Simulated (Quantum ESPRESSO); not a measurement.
Consider ZrO2 (Cubic zirconia), space group Fm-3m.

It takes space group Fm-3m (No. 225, cubic). Conventional cell: a = 5.024 Å, b = 5.024 Å, c = 5.024 Å, α = 90.00°, β = 90.00°, γ = 90.00°. Nearest to Zr lie 8 O at 2.18 Å. O has 4 Zr at 2.18 Å nearest. Farther neighbours and most contacts between anions are not listed.

```xyz
3
Lattice="-2.5122 0.0000 2.5122 0.0000 2.5122 2.5122 -2.5122 2.5122 0.0000" Properties=species:S:1:pos:R:3 pbc="T T T"
Zr    0.0000    0.0000    0.0000
O    -3.7682    3.7682    3.7682
O    -1.2561    1.2561    1.2561
```

Method: DFT LDA, scalar-relativistic, plane waves, PseudoDojo norm-conserving pseudopotentials (Quantum ESPRESSO 7.5). Run with cutoff 92 Ry, 8×8×8 k-mesh, fixed occupations, response threshold 1.00e-18, field response on, q point (0, 0, 0).

The database entry behind the starting cell differs from later determinations by our own check (about 0.5 % short), so it need not match the best structure at ambient conditions.

What does the calculation give for the Born charge (rows field, columns displacement), before the sum rule?

Neutrality makes the Born charges add up to zero. The most electronegative element, O, alone carries negative charge. Symmetry leaves 2 kinds of site among the 3 atoms, and equivalent atoms share their principal values. Mean Born charge (rows field, columns displacement), before the sum rule: Zr1 5.74, O2 -2.87 e.

Born charge (rows field, columns displacement), before the sum rule (e), principal values of the symmetric part by kind of site:

| atom | atoms with these values | low | middle | high | mean |
| --- | --- | --- | --- | --- | --- |
| Zr1 | 1 | 5.74 | 5.74 | 5.74 | 5.74 |
| O2 | 2 | -2.87 | -2.87 | -2.87 | -2.87 |

In full for O2:

```
-2.87  0.00  0.00
 0.00 -2.87  0.00
 0.00  0.00 -2.87
```

Wall times in the study that this comes from, which may hold more runs than are used here (LDA, ZrO2, 3 atoms, k-mesh 8×8×8, cutoff 92 Ry), all on 4 MPI ranks of Arm Neoverse V1, shared host:

| program | run | wall time |
| --- | --- | --- |
| Quantum ESPRESSO's pw.x | SCF | 13 s |
| Quantum ESPRESSO's ph.x | phonons by linear response | 4.8 min |

Each time is that of one step. Some steps read the files of earlier runs, which need not all be listed here.

[Host names and launcher messages were left out of these logs when they were recorded.]

[Logs are printed without paths, hosts, clocks, repeated set-up lines and the standing remarks that a program may print on its own settings, such as how far it seeks lower states.]

[Hosts, paths, dates, database ids (printed as entryN), source tags and the programs' standing remarks are cut or masked in the printed files.]
